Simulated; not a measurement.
## AlPO4 (P3_121): H_O, q = −1

Wanted: the geometry of H_O at charge −1 in AlPO4 (P3_121), and the states that it brings. We take a cell of 72 host atoms with 1 O taken out and 1 H put in.

Main program and level: unnamed code; plane-wave PAW DFT, PBEsol; relaxation and single points of a defect supercell at fixed charge in a uniform background.

### Step 1. The starting structure

The cell holds 72 atoms: 12 Al, 12 P, 47 O and 1 H. Its edges and angles: a = 9.958 Å, b = 9.958 Å, c = 11.022 Å, α = 90.0°, β = 90.0°, γ = 120.0°. It derives from AlPO4 (space group P3_121). Nearest the centre at fractional (0.293, 0.421, 0.450): H8 at 0.00 Å, P6 at 1.54 Å, Al19 at 1.75 Å, O10 at 2.48 Å, O13 at 2.50 Å, O18 at 2.53 Å, O31 at 2.81 Å, O16 at 2.85 Å. The cell carries charge −1.

The host's dielectric constants go in as inputs: (2.41, 2.41, 2.45) for the electrons alone, 4.71 with the ions, from a response run on this crystal (DFPT, PBEsol) at that run's own cell.

The cell's shortest repeat is 10.0 Å.

### Step 2. Relaxation, PBEsol

Each atom starts 0.05 Å or so off its site in a random direction. Forces are taken at one point at (¼, ¼, ¼). The cell holds 1 electron more than the neutral one, with a uniform background that keeps it neutral on the whole.

qm1.relax/input.yaml reads:

```yaml
crystal:
  lattice:
    - [9.957685, 6.0e-08, 0.0]
    - [-4.97884255, 8.62360814, 0.0]
    - [0.0, 0.0, 11.02217119]
  atoms:
    - { symbol: Al, position: [0.23358586, 0.0, 0.33333333] }
    - { symbol: Al, position: [0.0, 0.23358586, 0.66666667] }
    - { symbol: Al, position: [0.26641414, 0.26641414, 0.0] }
    - { symbol: P, position: [0.23366027, 0.0, 0.83333333] }
    - { symbol: P, position: [0.0, 0.23366027, 0.16666667] }
    - { symbol: P, position: [0.26633973, 0.26633973, 0.5] }
    - { symbol: O, position: [0.12864731, 0.20722959, 0.11620082] }
    - { symbol: H, position: [0.29277041, 0.42141772, 0.44953416] }
    - { symbol: O, position: [0.07858228, 0.37135269, 0.78286749] }
    - { symbol: O, position: [0.42141772, 0.29277041, 0.55046584] }
    - { symbol: O, position: [0.37135269, 0.07858228, 0.21713251] }
    - { symbol: O, position: [0.20722959, 0.12864731, 0.88379918] }
    - { symbol: O, position: [0.20768201, 0.14553231, 0.3975139] }
    - { symbol: O, position: [0.35446769, 0.0621497, 0.73084723] }
    - { symbol: O, position: [0.4378503, 0.29231799, 0.06418056] }
    - { symbol: O, position: [0.0621497, 0.35446769, 0.26915277] }
    - { symbol: O, position: [0.29231799, 0.4378503, 0.93581944] }
    - { symbol: O, position: [0.14553231, 0.20768201, 0.6024861] }
    - { symbol: Al, position: [0.23358586, 0.5, 0.33333333] }
    - { symbol: Al, position: [0.0, 0.73358586, 0.66666667] }
    - { symbol: Al, position: [0.26641414, 0.76641414, 0.0] }
    - { symbol: P, position: [0.23366027, 0.5, 0.83333333] }
    - { symbol: P, position: [0.0, 0.73366027, 0.16666667] }
    - { symbol: P, position: [0.26633973, 0.76633973, 0.5] }
    - { symbol: O, position: [0.12864731, 0.70722959, 0.11620082] }
    - { symbol: O, position: [0.29277041, 0.92141772, 0.44953416] }
    - { symbol: O, position: [0.07858228, 0.87135269, 0.78286749] }
    - { symbol: O, position: [0.42141772, 0.79277041, 0.55046584] }
    - { symbol: O, position: [0.37135269, 0.57858228, 0.21713251] }
    - { symbol: O, position: [0.20722959, 0.62864731, 0.88379918] }
    - { symbol: O, position: [0.20768201, 0.64553231, 0.3975139] }
    - { symbol: O, position: [0.35446769, 0.5621497, 0.73084723] }
    - { symbol: O, position: [0.4378503, 0.79231799, 0.06418056] }
    - { symbol: O, position: [0.0621497, 0.85446769, 0.26915277] }
    - { symbol: O, position: [0.29231799, 0.9378503, 0.93581944] }
    - { symbol: O, position: [0.14553231, 0.70768201, 0.6024861] }
    - { symbol: Al, position: [0.73358586, 0.0, 0.33333333] }
    - { symbol: Al, position: [0.5, 0.23358586, 0.66666667] }
    - { symbol: Al, position: [0.76641414, 0.26641414, 0.0] }
    - { symbol: P, position: [0.73366027, 0.0, 0.83333333] }
    - { symbol: P, position: [0.5, 0.23366027, 0.16666667] }
    - { symbol: P, position: [0.76633973, 0.26633973, 0.5] }
    - { symbol: O, position: [0.62864731, 0.20722959, 0.11620082] }
    - { symbol: O, position: [0.79277041, 0.42141772, 0.44953416] }
    - { symbol: O, position: [0.57858228, 0.37135269, 0.78286749] }
    - { symbol: O, position: [0.92141772, 0.29277041, 0.55046584] }
    - { symbol: O, position: [0.87135269, 0.07858228, 0.21713251] }
    - { symbol: O, position: [0.70722959, 0.12864731, 0.88379918] }
    - { symbol: O, position: [0.70768201, 0.14553231, 0.3975139] }
    - { symbol: O, position: [0.85446769, 0.0621497, 0.73084723] }
    - { symbol: O, position: [0.9378503, 0.29231799, 0.06418056] }
    - { symbol: O, position: [0.5621497, 0.35446769, 0.26915277] }
    - { symbol: O, position: [0.79231799, 0.4378503, 0.93581944] }
    - { symbol: O, position: [0.64553231, 0.20768201, 0.6024861] }
    - { symbol: Al, position: [0.73358586, 0.5, 0.33333333] }
    - { symbol: Al, position: [0.5, 0.73358586, 0.66666667] }
    - { symbol: Al, position: [0.76641414, 0.76641414, 0.0] }
    - { symbol: P, position: [0.73366027, 0.5, 0.83333333] }
    - { symbol: P, position: [0.5, 0.73366027, 0.16666667] }
    - { symbol: P, position: [0.76633973, 0.76633973, 0.5] }
    - { symbol: O, position: [0.62864731, 0.70722959, 0.11620082] }
    - { symbol: O, position: [0.79277041, 0.92141772, 0.44953416] }
    - { symbol: O, position: [0.57858228, 0.87135269, 0.78286749] }
    - { symbol: O, position: [0.92141772, 0.79277041, 0.55046584] }
    - { symbol: O, position: [0.87135269, 0.57858228, 0.21713251] }
    - { symbol: O, position: [0.70722959, 0.62864731, 0.88379918] }
    - { symbol: O, position: [0.70768201, 0.64553231, 0.3975139] }
    - { symbol: O, position: [0.85446769, 0.5621497, 0.73084723] }
    - { symbol: O, position: [0.9378503, 0.79231799, 0.06418056] }
    - { symbol: O, position: [0.5621497, 0.85446769, 0.26915277] }
    - { symbol: O, position: [0.79231799, 0.9378503, 0.93581944] }
    - { symbol: O, position: [0.64553231, 0.70768201, 0.6024861] }
  host:
    repeats: [2, 2, 1]
    atoms:
      - { symbol: Al, position: [0.46717172, 0.0, 0.33333333] }
      - { symbol: Al, position: [0.0, 0.46717172, 0.66666667] }
      # ... 16 more atoms of the perfect host
total_charge: -1
basis:
  ecutwfc: 420
  xc_grid: 2
hamiltonian:
  xc: pbesol
kpoints:
  mp_grid: { grid: [1, 1, 1], shift: [0.25, 0.25, 0.25] }
scf:
  occupations: { method: fixed }
  max_iter: 80
output:
  forces: true
  charged_corrections:
    epsilon: [2.41, 2.41, 2.45]
    static_epsilon: 4.71
    defect_position: [0.29277, 0.421418, 0.449534]
relax:
  f_tol: 0.02
  max_steps: 80
  random_displacement: { amplitude: 0.05, seed: 3588 }
checkpoint:
  write: "../qm1.relax.run"
  compress: false
  write_wavefunctions: true
  write_every: 100000
```

The run is started by

```console
$ dft run input.yaml --threads 4 --pin off --max-ram 7536MiB --backend cpu --events-out ev --progress --plain --runs-dir out
```

Numbers of over 12 decimals in the logs are rounded to 6 here.

The log of the run:

```text
[... repeated set-up lines and file paths are left out, and long positions are rounded to six places ...]
Engine: dft, x86_64-unknown-linux-gnu
Pseudopotentials: kind: paw
Pseudopotential: Al, paw, valence charge 3, recommended cutoff 420 eV (normal), Al.paw
Pseudopotential: P, paw, valence charge 5, recommended cutoff 420 eV (normal), P.paw
Pseudopotential: O, paw, valence charge 6, recommended cutoff 420 eV (normal), O.paw
Pseudopotential: H, paw, valence charge 1, recommended cutoff 420 eV (normal), H.paw
Functional definition: PBEsol
  exchange = pbesol_x
  correlation = pbesol_c
Crystal: 72 atoms, lattice volume = 946.487 Å³
Basis set: ecut = 420 eV, 18493 PW (Γ), exchange–correlation on 144×144×150 points (8 copies of the dense FFT grid, shifted against one another)
Bands: 262, of which v1, the nominal top of the filled ones, is band 190 counted from 1 (189 counted from 0)
Symmetry: 1 space group operations
k-points: 1
Non-local potential: Al, projectors of the file, l = 0: 2, l = 1: 2, l = 2: 1
Non-local potential: P, projectors of the file, l = 0: 2, l = 1: 2, l = 2: 2
Non-local potential: O, projectors of the file, l = 0: 2, l = 1: 2, l = 2: 1
Non-local potential: H, projectors of the file, l = 0: 2, l = 1: 1
PAW form: soft (Blöchl's): semilocal exchange-correlation on the pseudo side does not see the compensation charge
PAW frozen core: Al, regenerated for the run's functional, and the local potential with it (the file was generated under x = pbe(κ = 0.804, μ = 0.219515), c = pbe(β = 0.066725))
PAW frozen core: P, regenerated for the run's functional, and the local potential with it (the file was generated under x = pbe(κ = 0.804, μ = 0.219515), c = pbe(β = 0.066725))
PAW frozen core: O, regenerated for the run's functional, and the local potential with it (the file was generated under x = pbe(κ = 0.804, μ = 0.219515), c = pbe(β = 0.066725))
PAW one-centre angular grid: Al, 110 points (default); XC on 64 Gauss nodes
PAW one-centre angular grid: P, 110 points (default); XC on 64 Gauss nodes
PAW one-centre angular grid: O, 110 points (default); XC on 64 Gauss nodes
PAW one-centre angular grid: H, 110 points (default); XC on 64 Gauss nodes
Initial density: superposition of atomic densities (neutral atoms scaled as one to the charged cell's electrons: chi_scale 0, normalization atom), corrected by the library's trained network
Initial wavefunctions: pseudopotential atomic-orbital guess
Functional: x = pbesol(κ = 0.804, μ = 0.123457), c = pbesol(β = 0.046)
SCF iter   1: F=—  HF=-41608.685246 eV  |F-HF|=—  |Δ(HF+E_count)|=         —  Δρ=2.25e-2  dr2=9.02e0  ethr=1.77e-3  ⟨swp⟩=7.0  Hψ=961  notcnv=0  defer=70
preconditioner: auto → Resta (q_TF=auto, 2.343 Å⁻¹)  ε∞=3.0  [insulator: Δε(μ)=2.086 eV  Ē_g=16.481 eV  n_scr=212 (ndim 8)  ℏωp=23.5 eV  f_vac=0.127  ε∞_Penn≈3.0]
SCF iter   2: F=—  HF=-41606.106273 eV  |F-HF|=—  |Δ(HF+E_count)|=    2.58e0  Δρ=7.37e-3  dr2=1.47e0  ethr=1.77e-3  ⟨swp⟩=4.0  Hψ=380  notcnv=0  defer=70
SCF iter   3: F=—  HF=-41605.714750 eV  |F-HF|=—  |Δ(HF+E_count)|=   3.92e-1  Δρ=3.56e-3  dr2=1.59e-1  ethr=3.86e-4  ⟨swp⟩=3.0  Hψ=384  notcnv=0  defer=69
SCF iter   4: F=—  HF=-41605.690852 eV  |F-HF|=—  |Δ(HF+E_count)|=   2.39e-2  Δρ=1.57e-3  dr2=4.35e-2  ethr=4.18e-5  ⟨swp⟩=3.0  Hψ=410  notcnv=0  defer=70
SCF iter   5: F=—  HF=-41605.691098 eV  |F-HF|=—  |Δ(HF+E_count)|=   2.46e-4  Δρ=1.27e-3  dr2=2.48e-2  ethr=1.14e-5  ⟨swp⟩=3.0  Hψ=347  notcnv=0  defer=70
SCF iter   6: F=—  HF=-41605.689136 eV  |F-HF|=—  |Δ(HF+E_count)|=   1.96e-3  Δρ=2.63e-4  dr2=1.48e-3  ethr=6.54e-6  ⟨swp⟩=3.0  Hψ=345  notcnv=0  defer=70
SCF iter   7: F=—  HF=-41605.688017 eV  |F-HF|=—  |Δ(HF+E_count)|=   1.12e-3  Δρ=1.26e-4  dr2=1.91e-4  ethr=3.90e-7  ⟨swp⟩=3.0  Hψ=445  notcnv=0  defer=70
SCF iter   8: F=—  HF=-41605.688083 eV  |F-HF|=—  |Δ(HF+E_count)|=   6.65e-5  Δρ=5.36e-5  dr2=5.00e-5  ethr=5.03e-8  ⟨swp⟩=3.0  Hψ=379  notcnv=0  defer=70
SCF iter   9: F=-41605.688098 eV  HF=-41605.688097 eV  |F-HF|=9.52e-7  |Δ(HF+E_count)|=   1.39e-5  Δρ=1.29e-5  dr2=2.62e-6  ethr=2.63e-9  ⟨swp⟩=5.0  Hψ=898  notcnv=0
SCF 1 converged in 9 iterations: F = -41605.688098 eV  dr2 = 2.62e-6
  greatest PAW one-centre occupation: 0.873 electrons in one spin orbital (limit 2), on the O atom at site 28 (counted from 0), in its partial waves of l = 0
relax step   1: F+E_penalty+E_count = -41605.68809809 eV  Δ(F+E_penalty+E_count) = +0.000e0 eV  max|allowed force component| = 4.487e0 eV/Å  Δτ_max = 0.0000 Å  (9 SCF iters, dr2 threshold 1.00e-5 eV, accepted)
[... the SCF cycles and remarks between the steps are left out from here to the last step ...]
relax step   2: F+E_penalty+E_count = -41608.06121856 eV  Δ(F+E_penalty+E_count) = -2.373e0 eV  max|allowed force component| = 2.668e0 eV/Å  Δτ_max = 0.1453 Å  (6 SCF iters, dr2 threshold 1.00e-4 eV, accepted)
relax step   3: F+E_penalty+E_count = -41610.00795218 eV  Δ(F+E_penalty+E_count) = -1.947e0 eV  max|allowed force component| = 1.252e0 eV/Å  Δτ_max = 0.1977 Å  (7 SCF iters, dr2 threshold 1.00e-4 eV, accepted)
relax step   4: F+E_penalty+E_count = -41610.47871985 eV  Δ(F+E_penalty+E_count) = -4.708e-1 eV  max|allowed force component| = 9.329e-1 eV/Å  Δτ_max = 0.1948 Å  (6 SCF iters, dr2 threshold 1.00e-4 eV, accepted)
relax step   5: F+E_penalty+E_count = -41610.85900794 eV  Δ(F+E_penalty+E_count) = -3.803e-1 eV  max|allowed force component| = 4.560e-1 eV/Å  Δτ_max = 0.1950 Å  (5 SCF iters, dr2 threshold 1.00e-4 eV, accepted)
relax step   6: F+E_penalty+E_count = -41611.07205084 eV  Δ(F+E_penalty+E_count) = -2.130e-1 eV  max|allowed force component| = 4.540e-1 eV/Å  Δτ_max = 0.1981 Å  (6 SCF iters, dr2 threshold 4.97e-5 eV, accepted)
relax step   7: F+E_penalty+E_count = -41611.19246000 eV  Δ(F+E_penalty+E_count) = -1.204e-1 eV  max|allowed force component| = 3.097e-1 eV/Å  Δτ_max = 0.1940 Å  (5 SCF iters, dr2 threshold 4.92e-5 eV, accepted)
relax step   8: F+E_penalty+E_count = -41611.29620509 eV  Δ(F+E_penalty+E_count) = -1.037e-1 eV  max|allowed force component| = 3.528e-1 eV/Å  Δτ_max = 0.1936 Å  (6 SCF iters, dr2 threshold 4.46e-5 eV, accepted)
relax step   9: F+E_penalty+E_count = -41611.38803607 eV  Δ(F+E_penalty+E_count) = -9.183e-2 eV  max|allowed force component| = 2.163e-1 eV/Å  Δτ_max = 0.1952 Å  (5 SCF iters, dr2 threshold 5.79e-5 eV, accepted)
relax step  10: F+E_penalty+E_count = -41611.48695454 eV  Δ(F+E_penalty+E_count) = -9.892e-2 eV  max|allowed force component| = 2.711e-1 eV/Å  Δτ_max = 0.1972 Å  (7 SCF iters, dr2 threshold 1.76e-5 eV, accepted)
[...]
relax step  14: F+E_penalty+E_count = -41611.50811158 eV  Δ(F+E_penalty+E_count) = +2.127e-1 eV  max|allowed force component| = 2.990e0 eV/Å  Δτ_max = 0.2000 Å  (6 SCF iters, dr2 threshold 1.00e-4 eV, rejected (line search))
relax step  15: F+E_penalty+E_count = -41611.80375117 eV  Δ(F+E_penalty+E_count) = -8.292e-2 eV  max|allowed force component| = 1.686e-1 eV/Å  Δτ_max = 0.0973 Å  (9 SCF iters, accepted)
relax step  16: F+E_penalty+E_count = -41611.81446976 eV  Δ(F+E_penalty+E_count) = -1.072e-2 eV  max|allowed force component| = 2.135e-1 eV/Å  Δτ_max = 0.0650 Å  (6 SCF iters, dr2 threshold 1.78e-6 eV, accepted)
relax step  17: F+E_penalty+E_count = -41611.82561599 eV  Δ(F+E_penalty+E_count) = -1.115e-2 eV  max|allowed force component| = 9.391e-2 eV/Å  Δτ_max = 0.1118 Å  (7 SCF iters, dr2 threshold 2.85e-6 eV, accepted)
relax step  18: F+E_penalty+E_count = -41611.83103895 eV  Δ(F+E_penalty+E_count) = -5.423e-3 eV  max|allowed force component| = 8.946e-2 eV/Å  Δτ_max = 0.0744 Å  (6 SCF iters, dr2 threshold 1.71e-6 eV, accepted)
relax step  19: F+E_penalty+E_count = -41611.83480249 eV  Δ(F+E_penalty+E_count) = -3.764e-3 eV  max|allowed force component| = 5.510e-2 eV/Å  Δτ_max = 0.0364 Å  (5 SCF iters, dr2 threshold 1.55e-6 eV, accepted)
relax step  20: F+E_penalty+E_count = -41611.83918769 eV  Δ(F+E_penalty+E_count) = -4.385e-3 eV  max|allowed force component| = 1.023e-1 eV/Å  Δτ_max = 0.0465 Å  (6 SCF iters, dr2 threshold 1.15e-6 eV, accepted)
relax step  21: F+E_penalty+E_count = -41611.84178635 eV  Δ(F+E_penalty+E_count) = -2.599e-3 eV  max|allowed force component| = 3.657e-2 eV/Å  Δτ_max = 0.0758 Å  (5 SCF iters, dr2 threshold 3.97e-6 eV, accepted)
relax step  22: F+E_penalty+E_count = -41611.84274378 eV  Δ(F+E_penalty+E_count) = -9.574e-4 eV  max|allowed force component| = 2.930e-2 eV/Å  Δτ_max = 0.0103 Å  (7 SCF iters, accepted)
relax step  23: F+E_penalty+E_count = -41611.84322640 eV  Δ(F+E_penalty+E_count) = -4.826e-4 eV  max|allowed force component| = 4.739e-2 eV/Å  Δτ_max = 0.0203 Å  (7 SCF iters, accepted)
relax step  24: F+E_penalty+E_count = -41611.84423757 eV  Δ(F+E_penalty+E_count) = -1.011e-3 eV  max|allowed force component| = 3.804e-2 eV/Å  Δτ_max = 0.0317 Å  (5 SCF iters, dr2 threshold 1.44e-6 eV, accepted)
relax step  25: F+E_penalty+E_count = -41611.84446095 eV  Δ(F+E_penalty+E_count) = -2.234e-4 eV  max|allowed force component| = 2.247e-2 eV/Å  Δτ_max = 0.0193 Å  (5 SCF iters, dr2 threshold 9.33e-7 eV, accepted)
SCF iter   1: F=—  HF=-41611.846221 eV  |F-HF|=—  |Δ(HF+E_count)|=         —  Δρ=3.92e-4  dr2=1.07e-3  ethr=2.43e-6  ⟨swp⟩=5.0  Hψ=523  notcnv=0  defer=70
SCF iter   2: F=—  HF=-41611.845974 eV  |F-HF|=—  |Δ(HF+E_count)|=   2.47e-4  Δρ=2.06e-4  dr2=2.96e-4  ethr=2.82e-7  ⟨swp⟩=3.0  Hψ=273  notcnv=0  defer=70
SCF iter   3: F=—  HF=-41611.845908 eV  |F-HF|=—  |Δ(HF+E_count)|=   6.58e-5  Δρ=5.56e-5  dr2=2.14e-5  ethr=7.79e-8  ⟨swp⟩=3.0  Hψ=344  notcnv=0  defer=70
SCF iter   4: F=—  HF=-41611.844665 eV  |F-HF|=—  |Δ(HF+E_count)|=   1.24e-3  Δρ=1.35e-5  dr2=1.33e-6  ethr=5.64e-9  ⟨swp⟩=3.0  Hψ=378  notcnv=0  defer=70
SCF iter   5: F=—  HF=-41611.844665 eV  |F-HF|=—  |Δ(HF+E_count)|=   4.08e-7  Δρ=3.96e-6  dr2=1.38e-7  ethr=3.49e-10  ⟨swp⟩=3.0  Hψ=380  notcnv=0  defer=70
SCF iter   6: F=-41611.844666 eV  HF=-41611.844666 eV  |F-HF|=3.06e-9  |Δ(HF+E_count)|=   5.45e-8  Δρ=1.96e-6  dr2=3.06e-8  ethr=2.63e-11  ⟨swp⟩=5.0  Hψ=780  notcnv=0
SCF 26 converged in 6 iterations: F = -41611.844666 eV  dr2 = 3.06e-8
relax step  26: F+E_penalty+E_count = -41611.84466555 eV  Δ(F+E_penalty+E_count) = -2.046e-4 eV  max|allowed force component| = 1.307e-2 eV/Å  Δτ_max = 0.0148 Å  (6 SCF iters, accepted)
NSCF: frozen V_eff on 1 k-points
the band table was solved once a step of the walk had ended and its energy, with any forces and stress, was formed, with the checks that follow a solve (1357 applications of the Hamiltonian). They found nothing against the state; [...]
SCF converged after 6 iterations
Free energy (F): -41611.844666 eV
Harris-Foulkes:  -41611.844666 eV  (|F-HF|=3.06e-9)
Internal energy: -41611.844666 eV  (E = F + TS)
E sigma→0 (E₀):  -41611.844666 eV
Fermi energy:    4.393523 eV
--- Per-component energies (eV) ---
  E_band       = -1852.080132
  E_kinetic    = 9616.274605
  E_local      = -24622.466640  (includes V_loc(G=0)·N_el)
  E_nonlocal   = 2768.027484
  E_hartree    = 8890.989902
  E_xc         = -4676.015937
  E_vxc        = -5531.504463  (∫ρ·V_xc dr)
  E_paw        = -19309.871986  (= ΣΔE_a)
  E_vpaw       = -1864.512205  (= ΣTr[D̂ρ^β])
  E_aug_tail   = 0.117545  (compensation charges beyond the density's cutoff)
  E_ewald      = -14281.340991
  E_core_change = 2.441353  (= ΣΔE_core)
  E_smearing   = -0.000000  (= −TS)
  E_closure    = -0.000000  (closes the sum)
  E_deformation_potential = -11.198948  (in the stress; not in F)
  Σ components = -41611.844666   (vs F -41611.844666, Δ=0.00e0)
--- Forces (eV/Å), atoms counted from 1 ---
  atom   1  Al     0.00145416     0.00301082     0.00537745
  atom   2  Al     0.00706664    -0.00484678    -0.00471522
  [... 3 atoms left out ...]
  atom   6  P     -0.00222458     0.01013659    -0.00728256
  [... 1 atom left out ...]
  atom   8  H     -0.00137538     0.00505017    -0.00650283
  [... 1 atom left out ...]
  atom  10  O     -0.00994865     0.00134408    -0.00687674
  [... 2 atoms left out ...]
  atom  13  O     -0.00058026    -0.01032655    -0.00622601
  [... 2 atoms left out ...]
  atom  16  O      0.00951944     0.00006054     0.00705020
  [... 1 atom left out ...]
  atom  18  O     -0.01001798    -0.00138995     0.01306985
  atom  19  Al    -0.00156346     0.00014173     0.00343820
  [... 9 atoms left out ...]
  atom  29  O      0.00070233    -0.00284190     0.00767046
  [... 1 atom left out ...]
  atom  31  O     -0.00280257     0.00363450    -0.00074557
  atom  32  O      0.00244508     0.00306665     0.00169617
  [... 40 atoms left out ...]
  max |Σ_I F_I| component: 2.58e-5 eV/Å
--- Charged-cell corrections in eV (Makov–Payne, q = -1.000 e, ε = 4.710) ---
  F (periodic)     = -41611.844666  (uncorrected; the corrections below are reported, never added to it)
  E_corr1          = +0.440740  (monopole, q²α_M/2εL)
  F Makov-Payne    = -41611.403925  (F + E_corr1; no measured alignment; for a localised charge, not one spread in a band: unchecked)
  no potential alignment in this run, which stands beside a crystal: run the host's input off dft write-host-input, and read the two finished runs by dft place-levels (neither reads a slab, a wire or a sheet, whose cell leaves a vacuum)
--- Band table (eV) ---
  k-point 0: bands = ["-18.2569", "-18.2184", "-18.1876", "-18.1653", [... 254 left out ...] "13.3489", "13.3811", "13.4129", "13.5015"]
--- Relaxed structure (26 steps of the walk, 25 accepted, 0 SCFs on fresh bases) ---
  F+E_penalty+E_count = -41611.84466555 eV   max|allowed force component| = 1.307e-2 eV/Å
  atoms:
    - { symbol: Al, position: [0.228432, -0.009823, 0.332112] }
    - { symbol: Al, position: [-0.007101, 0.231104, 0.666831] }
    [... 3 atoms left out ...]
    - { symbol: P, position: [0.244680, 0.267283, 0.485303] }
    [... 1 atom left out ...]
    - { symbol: H, position: [0.441963, 0.581246, 0.425022] }
    [... 1 atom left out ...]
    - { symbol: O, position: [0.404867, 0.299536, 0.542403] }
    [... 2 atoms left out ...]
    - { symbol: O, position: [0.190126, 0.122402, 0.399948] }
    [... 2 atoms left out ...]
    - { symbol: O, position: [0.089933, 0.358739, 0.280933] }
    [... 1 atom left out ...]
    - { symbol: O, position: [0.130579, 0.201124, 0.597889] }
    - { symbol: Al, position: [0.276036, 0.498980, 0.356779] }
    [... 9 atoms left out ...]
    - { symbol: O, position: [0.358567, 0.581644, 0.206760] }
    [... 1 atom left out ...]
    - { symbol: O, position: [0.201933, 0.616905, 0.419792] }
    - { symbol: O, position: [0.353866, 0.557680, 0.725391] }
    [... 40 atoms left out ...]
```

It took 3.2 min on 4 threads of Intel Xeon Platinum 8223CL at 3.00GHz (Skylake/Cascade Lake), shared host; peak memory 1.7 GiB.

(Part 1 of 2 ends here.)

[Logs are printed without paths, hosts, clocks, repeated set-up lines and the standing remarks that a program may print on its own settings, such as how far it seeks lower states.]

[Hosts, paths, dates, database ids (printed as entryN), source tags and the programs' standing remarks are cut or masked in the printed files.]

[A defect's name tells the site on which it was built; relaxed atoms can leave that site.]

[For some hosts the program warned that the k-mesh of the response run may be too coarse for force constants and the static dielectric constant; such warnings are not shown here.]
